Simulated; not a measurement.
# S_Cl in ThCl4 (I4_1/amd): charge-transition levels and formation energies

Charge states of S_Cl in ThCl4 (I4_1/amd), set against the band edges. Model: a cell of 40 host atoms with 1 Cl taken out and 1 S put in.

Calculated with an electronic-structure code; place-levels on PBEsol runs: charge-transition levels and formation energies with image-charge correction and potential alignment at the atomic sites.

### Step 1. The starting structure

The cell holds 40 atoms: 8 Th, 31 Cl and 1 S. Its edges and angles: a = 11.295 Å, b = 11.295 Å, c = 11.947 Å, α = 58.1°, β = 58.1°, γ = 63.9°. It derives from ThCl4 (space group I4_1/amd). Nearest the centre at fractional (0.621, 0.306, 0.694): S11 at 0.00 Å, Th7 at 2.71 Å, Th4 at 2.89 Å, Cl36 at 3.13 Å, Cl24 at 3.16 Å, Cl19 at 3.46 Å, Cl30 at 3.46 Å, Cl13 at 3.61 Å.

Known beforehand: the electronic dielectric constant, (4.06, 4.06, 3.65), and the static one, (11.69, 11.69, 6.61), computed on the host (DFPT, PBEsol).

The cell's shortest repeat is 11.3 Å.

### Step 2. The runs of each charge state

Levels follow from differences of total energies between charge states, each relaxed by itself.

Each atom starts 0.08 Å or so off its site in a random direction: a symmetric start keeps its symmetry, and would miss off-centre moves and Jahn–Teller distortions. Forces are taken at one point at (¼, ¼, ¼). The cell holds 1 electron more than the neutral one, with a uniform background that keeps it neutral on the whole.

The sampling was tested on the host first: at the k-points planned (1x1x1 shifted 0.25 0.25 0.25) its energy lies -0.001 eV an atom from the dense-mesh value, under the bound of 0.02 eV set for this test; that bounds the host's error, not the defect's.

One state's input; the others differ in charge, spin, start and seed, and in occupations where the table says so.

Contents of qm1.relax/input.yaml:

```yaml
crystal:
  lattice:
    - [0.0, 8.44763865, 7.49706721]
    - [8.44763865, 0.0, 7.49706721]
    - [8.44763865, 8.44763865, 0.0]
  atoms:
    - { symbol: Th, position: [0.125, 0.625, 0.875] }
    - { symbol: Th, position: [0.375, 0.875, 0.125] }
    - { symbol: Th, position: [0.625, 0.125, 0.375] }
    - { symbol: Th, position: [0.875, 0.375, 0.625] }
    - { symbol: Th, position: [0.0, 0.0, 0.0] }
    - { symbol: Th, position: [0.25, 0.25, 0.25] }
    - { symbol: Th, position: [0.5, 0.5, 0.5] }
    - { symbol: Th, position: [0.75, 0.75, 0.75] }
    - { symbol: Cl, position: [0.12067919, 0.80618994, 0.19381006] }
    - { symbol: Cl, position: [0.37067919, 0.05618994, 0.44381006] }
    - { symbol: Cl, position: [0.62067919, 0.30618994, 0.69381006] }
    - { symbol: Cl, position: [0.87067919, 0.55618994, 0.94381006] }
    - { symbol: Cl, position: [0.24567919, 0.43118994, 0.75432081] }
    - { symbol: Cl, position: [0.49567919, 0.68118994, 0.00432081] }
    - { symbol: Cl, position: [0.74567919, 0.93118994, 0.25432081] }
    - { symbol: Cl, position: [0.99567919, 0.18118994, 0.50432081] }
    - { symbol: Cl, position: [0.12932081, 0.44381006, 0.37067919] }
    - { symbol: Cl, position: [0.37932081, 0.69381006, 0.62067919] }
    - { symbol: Cl, position: [0.62932081, 0.94381006, 0.87067919] }
    - { symbol: Cl, position: [0.87932081, 0.19381006, 0.12067919] }
    - { symbol: Cl, position: [0.00432081, 0.81881006, 0.68118994] }
    - { symbol: Cl, position: [0.25432081, 0.06881006, 0.93118994] }
    - { symbol: Cl, position: [0.50432081, 0.31881006, 0.18118994] }
    - { symbol: Cl, position: [0.75432081, 0.56881006, 0.43118994] }
    - { symbol: Cl, position: [0.06881006, 0.25432081, 0.74567919] }
    - { symbol: Cl, position: [0.31881006, 0.50432081, 0.99567919] }
    - { symbol: Cl, position: [0.56881006, 0.75432081, 0.24567919] }
    - { symbol: Cl, position: [0.81881006, 0.00432081, 0.49567919] }
    - { symbol: Cl, position: [0.19381006, 0.87932081, 0.80618994] }
    - { symbol: Cl, position: [0.44381006, 0.12932081, 0.05618994] }
    - { symbol: Cl, position: [0.69381006, 0.37932081, 0.30618994] }
    - { symbol: Cl, position: [0.94381006, 0.62932081, 0.55618994] }
    - { symbol: Cl, position: [0.05618994, 0.37067919, 0.12932081] }
    - { symbol: Cl, position: [0.30618994, 0.62067919, 0.37932081] }
    - { symbol: Cl, position: [0.55618994, 0.87067919, 0.62932081] }
    - { symbol: Cl, position: [0.80618994, 0.12067919, 0.87932081] }
    - { symbol: Cl, position: [0.18118994, 0.99567919, 0.31881006] }
    - { symbol: Cl, position: [0.43118994, 0.24567919, 0.56881006] }
    - { symbol: Cl, position: [0.68118994, 0.49567919, 0.81881006] }
    - { symbol: Cl, position: [0.93118994, 0.74567919, 0.06881006] }
  supercell: [1, 1, 1]
  defects: [{ substitution: { at: 10, symbol: S } }]
total_charge: -1
basis:
  ecutwfc: 420
  xc_grid: 2
hamiltonian:
  xc: pbesol
kpoints:
  mp_grid: { grid: [1, 1, 1], shift: [0.25, 0.25, 0.25] }
scf:
  occupations: { method: fixed }
  max_iter: 60
output:
  forces: true
  charged_corrections: { epsilon: [4.06, 4.06, 3.65], static_epsilon: [11.69, 11.69, 6.61] }
relax:
  f_tol: 0.02
  max_steps: 80
  random_displacement: { amplitude: 0.08, seed: 8655 }
checkpoint:
  write: "../qm1.relax.run"
  compress: false
  write_wavefunctions: true
  write_every: 100000
```

Command:

```console
> dft run input.yaml --threads 4 --pin off --max-ram 7536MiB --backend cpu --events-out ev --progress --plain --runs-dir out
```

The relaxed structure is kept and the sampling changed to a 2×2×2 shifted mesh.

The run of this state that the levels use, under PBEsol:

Contents of qm1.point/input.yaml:

```yaml
crystal:
  checkpoint: "../qm1.relax.run"
  host: checkpoint
total_charge: -1
basis:
  ecutwfc: 420
  xc_grid: 2
hamiltonian:
  xc: pbesol
kpoints:
  mp_grid: { grid: [2, 2, 2], shift: [0.5, 0.5, 0.5] }
scf:
  occupations: { method: fermi_dirac, width: 0.01 }
  max_iter: 60
output:
  forces: true
  eigenvalues: true
  charged_corrections:
    epsilon: [4.06, 4.06, 3.65]
    static_epsilon: [11.69, 11.69, 6.61]
    defect_position: [0.620679, 0.30619, 0.69381]
  eigenstates: { localisation: true }
  populations: true
  band_densities: [{ bands: [v1, v1] }, { bands: [c1, c1] }]
  write_density: true
  write_potential: true
  volumetric_format: npy
  elf: true
checkpoint:
  read: "../qm1.relax.run"
  write: "../qm1.point.run"
  compress: false
  write_wavefunctions: false
  write_every: 100000
```

Relaxations under PBEsol at one point at (¼, ¼, ¼); times on 4 threads of Arm Neoverse V1, shared host:

```
charge  moment (μB)  occupations    outcome  steps  largest displacement against the far atoms (Å)     time
    −1            0        fixed  converged      5                                            0.20     43 s
     0            1        fixed  converged      6                                            0.25  1.8 min
```

Single points under PBEsol at a 2×2×2 shifted mesh; times on 4 threads of Arm Neoverse V1, shared host:

```
charge  moment (μB)  occupations    outcome     time
    −1            0  fermi-dirac  converged     60 s
     0            1  fermi-dirac  converged  1.8 min
```

Distances (Å) from S11 to the nearest atoms after relaxation with PBEsol:

```
charge  moment (μB)       1.       2.       3.       4.       5.       6.
    −1            0  Th 2.59  Th 2.66  Cl 3.19  Cl 3.24  Cl 3.48  Cl 3.48
     0            1  Th 2.73  Cl 2.76  Th 2.78  Cl 3.17  Cl 3.59  Cl 3.60
```

### Step 3. Levels against the band edges, PBEsol

A charged cell interacts with its images and the background, and its potential has another zero than the host's. place-levels removes the first by a point-charge model, screened by the static dielectric constant since the ions have relaxed around the charge, and the second by comparing potentials at atoms far from the defect.

The host is a run of the defect-free crystal in the same cutoffs, grids and k-points, so that basis and sampling errors cancel in part in the differences. Its band edges come from a run of the primitive cell that searches the zone for them. Chemical potentials are energies per atom of Cl (Cl2 molecule) and S (S12 rings, Pnnm, not the stable S8 form), run with the same functional and cutoff.

Contents of levels.point.yaml:

```yaml
host:
  run: host.point.run
  levels_from: { run: edges.point.run }
states: [qm1.point.run, q0_M1.point.run]
geometry_from:
  qm1.point.run: qm1.relax.run
  q0_M1.point.run: q0_M1.relax.run
  host.point.run: host.relax.run
chemical_potentials:
  Cl:
    energy: -1060.711994
    dataset: "<sha256 of the dataset>"
  S:
    energy: -884.879081
    dataset: "<sha256 of the dataset>"
epsilon: [4.06, 4.06, 3.65]
static_epsilon: [11.69, 11.69, 6.61]
vertical:
  - { from: qm1.point.run, to: qm1.point_neutral.run }
```

Command:

```console
> dft place-levels levels.point.yaml -- --threads 4 --pin off --max-ram 7536MiB
```

Numbers of over 12 decimals in the logs are rounded to 6 here.

The program printed:

```text
[... repeated set-up lines and file paths are left out, and long positions are rounded to six places ...]
(0/-1) 1.192 eV above the valence edge, 2.528 eV under the conduction edge
formation energy of charge 0: +2.771 eV with the Fermi level at the valence edge
formation energy of charge -1: +3.963 eV with the Fermi level at the valence edge
vertical -1 to 0: no energy, since no alignment is typed
  the change from vertical[0].from (qm1.point.run) to vertical[0].to (qm1.point_neutral.run): by its potential at epsilon [4.06, 4.06, 3.65] it stands at 0.638 0.361 0.640, with an rms radius of about 3.0 Å (1.5 1.8 1.8 Å across the planes of the cell's [...]
  edges by pbesol of host.levels_from (edges.point.run), its mesh sampled to repeats of 35.26 Å (the valence edge +0.105 eV and the conduction edge -0.011 eV from those of the host's own run), gap 3.721 eV; the host is sampled to repeats of 22.59 Å
  the defect's cells are sampled to repeats of 22.59 Å, like sampling
  charge 0: +0.000 eV for its dipole among its images, +0.000 omitted
  charge -1: -138297.4529 eV with its correction of +0.204 eV, at epsilon [11.69, 11.69, 6.61], aligned at sites: +0.0060 eV, mean over 12 atomic sites at or beyond 5.65 Å from the defect at [0.6207, 0.3062, 0.6938], with -0.013707 for the charge's moments [...]
  of states[1] (q0_M1.point.run): its displacements don't fall off away from the defect: farther atoms stand 0.034 Å off the host's places. [...]
  of states[0] (qm1.point.run): it parts from the run at its places by a charge that spreads by about 1.8 Å along one vector (1.6 Å or more is wide), by its potential at epsilon [4.06, 4.06, 3.65], taken for that of held ions (one typed too small widens it), [...]
  of vertical[0].from (qm1.point.run): its displacements don't fall off away from the defect: farther atoms stand 0.029 Å off the host's places. [...]
  of vertical[0].to (qm1.point_neutral.run): its displacements don't fall off away from the defect: farther atoms stand 0.029 Å off the host's places. [...]
```

Run time: 0.19 s. Hardware: 4 threads of Arm Neoverse V1, shared host.

Under PBEsol the gap is 3.72 eV, (0/−1) 1.19 eV.

Levels between the charges placed, in eV above the valence top:

```
        gap (eV)  (0/−1)
PBEsol      3.72    1.19
```

Corrections by state:

```
charge  moment (μB)  image terms and alignment (eV)  band filling (eV)                                 ε used  over the lowest of its charge, as the program ranks them, band filling apart (eV)
     0          1.0                           0.000                  -                                      -                                                                              0.000
    −1          0.0                           0.204                  -  principal values (6.61, 11.69, 11.69)                                                                              0.000
```

The charged structures listed were also run neutral, and place-levels reads from each pair, by the potential or the spins, how wide the charge is by which they differ; that can be the carrier of either run.

```
charge  rms radius (Å)  spread where it is widest against the cell (Å)  wide from (Å)  reading
    −1             3.0                                            1.82           1.62     wide
```

The neutral runs of these pairs need not share the spin of the lowest neutral state, and very wide values only mean spread over the cell.

From the program's caveats on the states, each cut to its opening words:

- charge 0 (1 μB): its displacements don't fall off away from the defect: farther atoms stand 0.034 Å off the host's places
- charge 0 (1 μB): flagged: stability check not made
- charge −1: it parts from the run at its places by a charge that spreads by about 1.8 Å along one vector (1.6 Å or more is wide), by its potential at epsilon [4.06, 4.06, [...]
- charge −1: the far atoms show a dipole or second moment of the defect's charge, for which the correction takes or leaves out 0.059 eV: further moments aren't read, and [...]
- charge −1: its displacements don't fall off away from the defect: farther atoms stand 0.029 Å off the host's places

Chemical potentials of the elements' reference phases, run alike. Formation energy by charge state (elemental references; gap 3.72 eV):

```
charge  at valence top (eV)  at conduction bottom (eV)  correction included (eV)
     0                 2.77                       2.77                      0.00
    −1                 3.96                       0.24                      0.20
```

Fermi level (eV), lowest formation energy (eV) and a bar:
```
     0.00       2.77 ##############################
     0.34       2.77 ##############################
     0.68       2.77 ##############################
     1.01       2.77 ##############################
     1.35       2.61 ############################
     1.69       2.27 ########################
     2.03       1.93 ####################
     2.37       1.59 ################
     2.71       1.26 ############
     3.04       0.92 ########
     3.38       0.58 ####
     3.72       0.24
```

### Step 4. The same at the relaxations' own k-points

The relaxations' own energies give the levels at their sampling, for comparison.

Contents of levels.relax_mesh.yaml:

```yaml
host:
  run: host.relax.run
  levels_from: { run: edges.relax.run }
states: [qm1.relax.run, q0_M1.relax.run]
chemical_potentials:
  Cl:
    energy: -1060.711994
    dataset: "<sha256 of the dataset>"
  S:
    energy: -884.879081
    dataset: "<sha256 of the dataset>"
```

Command:

```console
> dft place-levels levels.relax_mesh.yaml -- --threads 4 --pin off --max-ram 7536MiB
```

The program printed:

```text
(0/-1) 1.196 eV above the valence edge, 2.525 eV under the conduction edge
formation energy of charge 0: +2.762 eV with the Fermi level at the valence edge
formation energy of charge -1: +3.958 eV with the Fermi level at the valence edge
  edges by pbesol of host.levels_from (edges.relax.run), its mesh sampled to repeats of 35.26 Å (the valence edge +0.105 eV and the conduction edge -0.032 eV from those of the host's own run), gap 3.721 eV; the host is sampled to repeats of 11.29 Å
[... the lines on each state left out ...]
```

Run time: 0.08 s. Hardware: 4 threads.

Levels between neighbouring charges, in eV above the valence top:

```
                        gap (eV)  (0/−1)
one point at (¼, ¼, ¼)      3.72    1.20
  a 2×2×2 shifted mesh      3.72    1.19
```

Going from one point at (¼, ¼, ¼) to a 2×2×2 shifted mesh moves the levels that carry no band-filling term by up to 0.00 eV and formation energies against the elements by up to 0.01 eV.

### Step 5. place-levels, r2SCAN

r2SCAN on the same structure is run to see how far the result rests on the functional, though not on the errors that semilocal functionals share; the sampling changes too, to one point at (¼, ¼, ¼), so differences hold both changes.

Contents of qm1.r2scan/input.yaml:

```yaml
crystal:
  checkpoint: "../qm1.relax.run"
  host: checkpoint
total_charge: -1
basis:
  ecutwfc: 500
  xc_grid: 2
hamiltonian:
  xc: r2scan
kpoints:
  mp_grid: { grid: [1, 1, 1], shift: [0.25, 0.25, 0.25] }
scf:
  occupations: { method: fermi_dirac, width: 0.01 }
  max_iter: 60
output:
  forces: true
  eigenvalues: true
  charged_corrections:
    epsilon: [4.06, 4.06, 3.65]
    static_epsilon: [11.69, 11.69, 6.61]
    defect_position: [0.620679, 0.30619, 0.69381]
checkpoint:
  write: "../qm1.r2scan.run"
  compress: false
  write_wavefunctions: false
  write_every: 100000
```

Wall time 27 s (4 threads); peak memory 2.2 GiB; 1.8 min of CPU time.

Contents of levels.r2scan.yaml:

```yaml
host:
  run: host.r2scan.run
  levels_from: { run: edges.r2scan.run }
states: [qm1.r2scan.run, q0_M1.r2scan.run]
geometry_from:
  qm1.r2scan.run: qm1.relax.run
  q0_M1.r2scan.run: q0_M1.relax.run
  host.r2scan.run: host.relax.run
chemical_potentials:
  Cl:
    energy: -1083.517615
    dataset: "<sha256 of the dataset>"
  S:
    energy: -905.805179
    dataset: "<sha256 of the dataset>"
```

Command:

```console
> dft place-levels levels.r2scan.yaml -- --threads 4 --pin off --max-ram 7536MiB
```

The program printed:

```text
(0/-1) 1.436 eV above the valence edge, 2.840 eV under the conduction edge
formation energy of charge 0: +2.895 eV with the Fermi level at the valence edge
formation energy of charge -1: +4.331 eV with the Fermi level at the valence edge
  edges by r2scan of host.levels_from (edges.r2scan.run), its mesh sampled to repeats of 35.26 Å (the valence edge +0.103 eV and the conduction edge -0.012 eV from those of the host's own run), gap 4.276 eV; the host is sampled to repeats of 11.29 Å
[... the lines on each state left out ...]
```

Elapsed: 0.13 s, on 4 threads.

Under r2SCAN the gap is 4.28 eV, (0/−1) 1.44 eV.

### Step 6. Another choice

The levels are placed again with one choice changed, to see how much they rest on it.

levels.try0.yaml is levels.point.yaml with these lines changed:

```diff
-epsilon: [4.06, 4.06, 3.65]
-static_epsilon: [11.69, 11.69, 6.61]
+epsilon: 5.21
+static_epsilon: 12.86
```

Command:

```console
> dft place-levels levels.try0.yaml -- --threads 4 --pin off --max-ram 7536MiB
```

The program printed:

```text
(0/-1) 1.157 eV above the valence edge, 2.564 eV under the conduction edge
formation energy of charge 0: +2.771 eV with the Fermi level at the valence edge
formation energy of charge -1: +3.928 eV with the Fermi level at the valence edge
vertical -1 to 0: no energy, since no alignment is typed
[...]
[... the lines on each state left out ...]
```

Wall time 0.19 s (4 threads of Arm Neoverse V1, shared host).

The change: single dielectric constants in place of the tensors, a third over their means.

Levels in eV above the valence top; the changed ones are not the defect's:

```
           gap (eV)  (0/−1)
  changed      3.72    1.16
as set up      3.72    1.19
```

The largest shift is 0.04 eV.

### Step 7. Side by side

Levels between neighbouring charges, in eV above each run's own valence top:

```
                                        gap (eV)  (0/−1)  CPU time a state at this stage (restarts are quicker than cold starts)
            PBEsol, 2×2×2 shifted mesh      3.72    1.19                                                                 5.5 min
r2SCAN on PBEsol structures, (¼, ¼, ¼)      4.28    1.44                                                                 3.8 min
```

### Step 8. Results

| Property | Result |
| --- | --- |
| gap of the host | 3.72 eV (PBEsol) |
| level (0/minus 1) | 1.19 eV above the valence top |
| lowest of the charges placed, just above the valence top (0.02 eV) | 0 |
| lowest of the charges placed, just below the conduction bottom (0.02 eV) | −1 |
| lowest formation energy at mid-gap of the charges run, elemental references | 2.10 eV |

In words: Of the charges placed (−1 and 0), the lowest changes at 1.19 eV (0/−1) above the valence top, in a gap of 3.72 eV. Charges above 0 and below −1 were not placed, so these runs say nothing of levels that involve them. States placed: 0 at 1 μB; −1 at 0 μB. Other spin states or structures, where not listed, weren't placed. S is taken at its element; compounds, which aren't counted here, bound the chemical potentials and would shift these formation energies. Going from one point at (¼, ¼, ¼) to a 2×2×2 shifted mesh moves the levels that carry no band-filling term by up to 0.00 eV and formation energies against the elements by up to 0.01 eV. What this leaves open: PBEsol makes the gap too small and tends to spread out bound carriers; where a gas molecule sets a chemical potential or the host's formation energy, its binding is uncorrected; spin–orbit coupling, which can matter with heavy atoms, is left out.

[Logs are printed without paths, hosts, clocks, repeated set-up lines and the standing remarks that a program may print on its own settings, such as how far it seeks lower states.]

[Hosts, paths, dates, database ids (printed as entryN), source tags and the programs' standing remarks are cut or masked in the printed files.]

[Where a table of states has a column of steps, it counts the stored structures, which are thinned; the runs took as many ionic steps or more.]

[A defect's name tells the site on which it was built; relaxed atoms can leave that site.]

[For some hosts the program warned that the k-mesh of the response run may be too coarse for force constants and the static dielectric constant; such warnings are not shown here.]
